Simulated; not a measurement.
A series of runs on SiO2 (I-42d).

It takes space group I-42d (No. 122, tetragonal). The conventional cell has a = 4.748 Å, b = 4.748 Å, c = 7.488 Å, α = 90.00°, β = 90.00°, γ = 90.00°. Nearest to Si lie 4 O at 1.62 Å. Nearest to O lie 2 Si at 1.62 Å. Farther neighbours and most contacts between anions are not listed.

```
Si O
1.0
    -2.37405    2.37405    3.74400
     2.37405   -2.37405    3.74400
     2.37405    2.37405   -3.74400
Si O
2 4
Direct
  0.00000 0.00000 0.00000
  0.75000 0.25000 0.50000
  0.99838 0.62500 0.87338
  0.37500 0.24838 0.37338
  0.75162 0.12500 0.12662
  0.87500 0.00162 0.62662
```

The cell and positions come from the Crystallography Open Database and are kept as given unless a step says otherwise.

G0W0 on LDA, 6×6×6 mesh, hard PAW files, bands and screening cutoff raised together. Program: an electronic-structure code.

```tsv
run	1000 / bands	G0W0 gap (eV)
1435 bands, 380 eV	0.6969	9.358
517 bands, 190 eV	1.934	9.184
237 bands, 110 eV	4.219	8.944
```

Q: Fit the values against 1000 / bands by a straight line and predict the withheld run, 866 bands, 270 eV (1000 / bands = 1.155). How good is the prediction?

Least squares: the means are x = 2.284 and y = 9.162 eV; Σ(x − x̄)(y − ȳ) = -0.7416 and Σ(x − x̄)² = 6.387, so the slope is -0.1161.

G0W0: 9.427 −0.1161 x eV, with an r.m.s. residual of 0.013 eV. It predicts 9.293 eV; the run gave 9.292 eV, a miss of −0.001 eV, 0 % of the range of the series. The miss is well under the scatter of the fit, which is partly luck.

The intercept estimates the gap at the basis limit on this mesh; the two highest rungs alone give 9.459 eV.

Limits: not at the basis limit.

Wall times in the study that this comes from, which may hold more runs than are used here (G0W0, LDA, SiO2, 6 atoms, k-mesh 6×6×6, cutoff 930 eV, contour deformation), all on 1 × NVIDIA H100 80GB HBM3 (shared by up to 3 runs) with 4 threads of AMD EPYC 7R13 (Zen 3), shared host:

| empty bands | screening cutoff | wall time |
| --- | --- | --- |
| 221 | 110 eV | 84 s |
| 501 | 190 eV | 3.1 min |
| 850 | 270 eV | 5.6 min |
| 1419 | 380 eV | 14 min |

[Paths, hosts, dates, memory and timing lines, banners, echoed tables and standing remarks are left out of the program output.]

[Logs are printed without paths, hosts, clocks, repeated set-up lines and the standing remarks that a program may print on its own settings, such as how far it seeks lower states.]

[Runs of the session that timed out or met a known fault of the program may be left out.]

[Cells called generated may have been cut or substituted from an entry of the Crystallography Open Database or the Materials Project.]

[Hosts, paths, dates, database ids (printed as entryN), source tags and the programs' standing remarks are cut or masked in the printed files.]
